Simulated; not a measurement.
# MgO (Fm-3m): V_O, q = 0, part 2 of 2

Aim: the structure, spin and electronic states of V_O in MgO (Fm-3m) with charge 0. The model is a cell of 54 host atoms with 1 O taken out.

Plane-wave PAW DFT, r2SCAN; relaxation and single points of a defect supercell.

So far: Starting point; Geometry, r2SCAN.

## 3. Levels and charges at this geometry

Level of this step: plane-wave PAW DFT, r2SCAN; single point of a neutral defect supercell on the structure relaxed with r2SCAN.

The relaxed structure is kept and the sampling changed to a 2×2×2 shifted mesh. This run also reports how far each state near the gap is spread.

The sampling is now a 2×2×2 shifted mesh.

File q0.point/input.yaml:

```yaml
crystal:
  checkpoint: "../q0.relax.run"
  host: checkpoint
basis:
  ecutwfc: 500
  xc_grid: 2
hamiltonian:
  xc: r2scan
kpoints:
  mp_grid: { grid: [2, 2, 2], shift: [0.5, 0.5, 0.5] }
scf:
  occupations: { method: fermi_dirac, width: 0.01 }
  max_iter: 60
output:
  forces: true
  eigenvalues: true
  charged_corrections:
    epsilon: 3.23
    static_epsilon: 10.09
    defect_position: [0.5, 0.5, 0.5]
  eigenstates: { localisation: true }
  populations: true
  band_densities: [{ bands: [v1, v1] }, { bands: [c1, c1] }]
  write_density: true
  write_potential: true
  volumetric_format: npy
  elf: true
checkpoint:
  read: "../q0.relax.run"
  write: "../q0.point.run"
  compress: false
  write_wavefunctions: false
  write_every: 100000
```

Run with:

```bash
dft run input.yaml --threads 4 --pin off --max-ram 7536MiB --backend cpu --events-out ev --progress --plain --runs-dir out
```

Numbers of over 12 decimals in the logs are rounded to 6 here.

The program printed:

```text
[...]
crystal.checkpoint: the structure is that of <dir>, a `relax` run, at its step 4: its result, under r2scan at a charge of 0 e; 53 atoms read, 0 with a starting moment; crystal.structure_sha256 for this input is
[...]
Crystal: 53 atoms, lattice volume = 501.666 Å³
Basis set: ecut = 500 eV, 12675 PW (Γ), exchange–correlation on 144×144×144 points (8 copies of the dense FFT grid, shifted against one another)
Bands: 266, of which v1, the nominal top of the filled ones, is band 213 counted from 1 (212 counted from 0)
Symmetry: 1 space group operations
[...]
k-points: 4 of 8 (time reversal used)
[...]
SCF iter   6: F=-66881.659268 eV  HF=-66881.659268 eV  |F-HF|=8.31e-9  |Δ(HF+E_count)|=   6.28e-7  Δρ=5.10e-6  dr2=9.74e-8  dr2_τ=1.19e-8  ethr=2.35e-11  ⟨swp⟩=10.8  Hψ=7691  notcnv=0
SCF 1 converged in 6 iterations: F = -66881.659268 eV  dr2 = 9.74e-8
[...]
SCF converged after 6 iterations
Free energy (F): -66881.659268 eV
[...]
Internal energy: -66881.659268 eV  (E = F + TS)
E sigma→0 (E₀):  -66881.659268 eV
Fermi energy:    12.312064 eV
[...]
--- Forces (eV/Å), atoms counted from 1 ---
  atom   1  Mg    -0.00057217     0.00360129    -0.00173585
  atom   2  O     -0.00005873    -0.00514650    -0.00017620
  [... 7 atoms left out ...]
  atom  10  O      0.01143585    -0.01974836    -0.00955356
  [... 11 atoms left out ...]
  atom  22  O     -0.01633231     0.00658441    -0.01309289
  [... 3 atoms left out ...]
  atom  26  O     -0.01196342    -0.01511443     0.01149235
  [... 1 atom left out ...]
  atom  28  Mg     0.00160984     0.01036918     0.07216594
  [... 2 atoms left out ...]
  atom  31  O      0.00312316    -0.01049408     0.01128639
  atom  32  Mg     0.01693452     0.08146350     0.00560618
  [... 1 atom left out ...]
  atom  34  Mg    -0.09029379    -0.00252557    -0.00137337
  [... 9 atoms left out ...]
  atom  44  Mg     0.06891166     0.00758233     0.01326472
  [... 1 atom left out ...]
  atom  46  Mg    -0.00817706    -0.08694611    -0.01563921
  [... 3 atoms left out ...]
  atom  50  Mg    -0.00206971    -0.00397688    -0.07596124
  [... 3 atoms left out ...]
  max |Σ_I F_I| component: 2.84e-2 eV/Å
--- Band table (eV) ---
[...]
[... further k-points left out ...]
--- Löwdin populations: 53 sites ---
  site symbol       q [e]
     0     Mg      8.4375
     1      O      7.4212
  [... 7 atoms left out ...]
     9      O      7.4273
  [... 11 atoms left out ...]
    21      O      7.4273
  [... 3 atoms left out ...]
    25      O      7.4274
  [... 1 atom left out ...]
    27     Mg      8.5868
  [... 2 atoms left out ...]
    30      O      7.4273
    31     Mg      8.5869
  [... 1 atom left out ...]
    33     Mg      8.5861
  [... 9 atoms left out ...]
    43     Mg      8.5873
  [... 1 atom left out ...]
    45     Mg      8.5863
  [... 3 atoms left out ...]
    49     Mg      8.5870
  [... 3 atoms left out ...]
  spilling = 0.009875 (of n_electrons = 426.000000)
--- Band densities, each state counted as filled ---
  window                                       electrons  max residual (eV)  cut levels
  bands: [v1, v1]                               2.000000             3.5e-9           0
  bands: [c1, c1]                               2.000000             1.1e-4           0
```

It took 1.7 min on 4 threads of Arm Neoverse N1, shared host; peak memory 3.4 GiB; 6.8 min of CPU time.

In the SCF lines HF is the Harris–Foulkes energy and dr2 the Hartree energy of the density residual, in eV; the loop may stop once dr2 is under the threshold and the program's other checks hold. Hψ counts applications of the Hamiltonian.

Under r2SCAN at a 2×2×2 shifted mesh the largest force component on this structure is 0.09 eV/Å.

From eigenstates.tsv, first k-point; energies on the run's zero. The participation number counts the atoms that a state is spread over, of 53; bands count from 0.

```csv
spin,band,energy (eV),occupation,participation,largest share on,share
both,207,7.120,2.00,27.3,O53,0.06
both,208,7.234,2.00,27.1,O53,0.06
both,209,7.234,2.00,27.1,O53,0.06
both,210,7.518,2.00,27.6,O47,0.05
both,211,7.518,2.00,27.7,O4,0.04
both,212,10.324,2.00,11.9,Mg44,0.11
both,213,14.048,0.00,51.4,Mg32,0.02
both,214,15.143,0.00,26.6,Mg32,0.07
both,215,15.377,0.00,15.4,Mg44,0.13
both,216,15.381,0.00,15.4,Mg50,0.11
both,217,16.194,0.00,50.0,O2,0.03
```

Under r2SCAN at the first k-point of a 2×2×2 shifted mesh, the highest filled state is spread over 12 of 53 atoms, and the lowest empty one, 3.72 eV above it, is spread over 51 of 53 atoms.

Löwdin populations of the atoms near the centre, and their excess over far atoms of the same element, which can also hold differences between inequivalent host sites (the log counts sites from 0):

```csv
atom,distance from the centre (Å),electrons,excess
Mg44,2.11,8.587,0.149
Mg32,2.12,8.587,0.148
Mg28,2.12,8.587,0.148
Mg50,2.12,8.587,0.149
Mg46,2.12,8.586,0.148
Mg34,2.12,8.586,0.148
O26,2.98,7.427,0.004
O10,2.98,7.427,0.004
```

Smooth density of the highest filled band in the ac plane at fractional y = 0.500, through the centre, with atoms of O within 0.45 Å of it.

Ten even steps from '_' (0.00 Å⁻³) to '@' (0.15 Å⁻³), each cell a mean:
```
__________________________________________________
__________________________________________________
____..::________________::..______________________
______..::::__________..--..______________________
________--++..________..++--______________________
________..::____________..::______________________
__________________....____________________________
________________..::--::::________________________
______________..::==++++==--..____________________
______________..--++##%%##**==::__________________
________....__..--++%%@@@@%%**==..____....________
____..::==++____::==##@@@@@@%%++--____::++::::____
______....--..__..--**%%@@@@%%##==..____--....____
__________________..==**%%%%%%##==::______________
____________________..--++******==::______________
______________________..::--====--..______________
__________________________....::..________________
__________________________________________________
______________________..==::__________::==..______
________________________==--__________..++..______
________________________::..______________::::____
________________________....________________..____
__________________________________________________
__________________________________________________
```
Columns run along a (8.9 Å), rows up along c (8.9 Å). Atoms in or near the plane, at fractional coordinates: O at (0.17, 0.17), O at (0.17, 0.50), O at (0.17, 0.83), O at (0.50, 0.17), O at (0.50, 0.83), O at (0.83, 0.17), O at (0.83, 0.50), O at (0.83, 0.83).

Smooth density of the lowest empty band in the ac plane at fractional y = 0.500, through the centre, with atoms of O within 0.45 Å of it.

Ten steps, logarithmic in the rise over the least value, from '0' (0.000 Å⁻³) to '9' (0.056 Å⁻³), each cell a mean:
```
5543333332112333321123456
5423223331133234320231355
4247742331477633320576334
4248983242389852331588613
3327985244258751232268732
3322562356533430233224411
3333213567754100233321002
3333445778776432233333323
3111356788876543321123343
2024235778776554320232333
3158843677765555430476433
3258972466654556642589623
3336873245555567764389732
3333552034555677776336521
3433210123456778877531101
3333322223345778876543222
3212233332124577775433333
2012123331011356653232233
3146632331367524541687323
3148862232379852431699623
4326873133258871332488623
5532552033334551233235424
5553110133432100234322245
6554332333333322333334455
```
Columns run along a (8.9 Å), rows up along c (8.9 Å). Atoms in or near the plane, at fractional coordinates: O at (0.17, 0.17), O at (0.17, 0.50), O at (0.17, 0.83), O at (0.50, 0.17), O at (0.50, 0.83), O at (0.83, 0.17), O at (0.83, 0.50), O at (0.83, 0.83).

ELF in the ac plane at fractional y = 0.500, through the centre, with atoms of O within 0.45 Å of it. It is the smooth field of the valence electrons, not physical close to the nuclei.

Values, 13 rows by 16 columns, each cell a mean:
```
0.30 0.64 0.59 0.30 0.07 0.16 0.57 0.64 0.41 0.11 0.08 0.45 0.66 0.50 0.19 0.05
0.36 0.79 0.65 0.73 0.40 0.18 0.72 0.71 0.69 0.59 0.13 0.57 0.78 0.65 0.70 0.23
0.14 0.59 0.69 0.71 0.72 0.18 0.39 0.73 0.65 0.79 0.37 0.23 0.70 0.64 0.77 0.58
0.08 0.11 0.41 0.63 0.57 0.20 0.10 0.33 0.59 0.64 0.31 0.06 0.20 0.52 0.67 0.47
0.20 0.43 0.35 0.16 0.12 0.22 0.50 0.54 0.33 0.14 0.08 0.29 0.44 0.29 0.13 0.08
0.40 0.79 0.75 0.66 0.26 0.31 0.86 0.96 0.90 0.52 0.15 0.58 0.79 0.74 0.57 0.13
0.20 0.71 0.59 0.68 0.66 0.24 0.69 0.97 0.99 0.91 0.41 0.38 0.75 0.53 0.76 0.49
0.10 0.23 0.63 0.77 0.69 0.21 0.19 0.64 0.89 0.89 0.51 0.12 0.36 0.69 0.78 0.58
0.11 0.22 0.20 0.23 0.22 0.10 0.20 0.26 0.32 0.35 0.23 0.20 0.22 0.19 0.25 0.17
0.38 0.75 0.74 0.50 0.12 0.20 0.68 0.76 0.61 0.23 0.11 0.54 0.76 0.69 0.37 0.07
0.28 0.77 0.57 0.70 0.56 0.16 0.67 0.68 0.60 0.70 0.19 0.47 0.77 0.54 0.75 0.36
0.11 0.41 0.73 0.77 0.74 0.21 0.25 0.68 0.75 0.79 0.41 0.13 0.57 0.74 0.79 0.61
0.08 0.10 0.23 0.43 0.41 0.12 0.08 0.17 0.37 0.46 0.21 0.07 0.13 0.30 0.47 0.32
```
Columns run along a (8.9 Å), rows up along c (8.9 Å). Atoms in or near the plane, at fractional coordinates: O at (0.17, 0.17), O at (0.17, 0.50), O at (0.17, 0.83), O at (0.50, 0.17), O at (0.50, 0.83), O at (0.83, 0.17), O at (0.83, 0.50), O at (0.83, 0.83).

From the caveats of place-levels on the r2SCAN run of this state at a 2×2×2 shifted mesh, each cut to its opening words:

- charge 0: its alignment with the host at atomic sites is doubtful: the cell is too small to show whether the defect's potential has decayed: take a larger one

## 4. Results

| Property | Result |
| --- | --- |
| charge | 0 |
| total moment | none, the run has no spin polarisation |
| energy gained in the first finished relaxation of this state as set up | 0.74 eV, from the randomly displaced start |
| largest displacement from the ideal sites | 0.02 Å |
| atoms nearest to the centre | Mg 2.11, Mg 2.12, Mg 2.12, Mg 2.12, Mg 2.12, Mg 2.12 Å |
| highest filled state at the first k-point | spread over 12 of 53 atoms |
| lowest empty state at the first k-point | 3.72 eV above it, spread over 51 of 53 atoms |

In words: At charge 0 the cell relaxes by 0.74 eV from its start (a figure that depends in part on that start) in its first finished relaxation; after the last one (r2SCAN) atoms stand up to 0.02 Å from the ideal sites; at the first k-point the highest filled state is spread over 12 of 53 atoms and the lowest empty one lies 3.72 eV above it. place-levels (r2SCAN) holds charge 0 at 0 μB, and puts (+1/0) at 3.05 eV and (0/−1) at 5.72 eV (with band filling) above the valence top, with a gap of 5.68 eV. The energy fell by 0.740 eV from the randomly displaced start; against the sites as typed, Mg34 ends farthest off, by 0.02 Å, once the mean shift is taken out. Limits: the images are only 8.9 Å apart; r2SCAN makes the gap too small and tends to spread out bound carriers.

[Logs are printed without paths, hosts, clocks, repeated set-up lines and the standing remarks that a program may print on its own settings, such as how far it seeks lower states.]

[Hosts, paths, dates, database ids (printed as entryN), source tags and the programs' standing remarks are cut or masked in the printed files.]

[A defect's name tells the site on which it was built; relaxed atoms can leave that site.]

[For some hosts the program warned that the k-mesh of the response run may be too coarse for force constants and the static dielectric constant; such warnings are not shown here.]
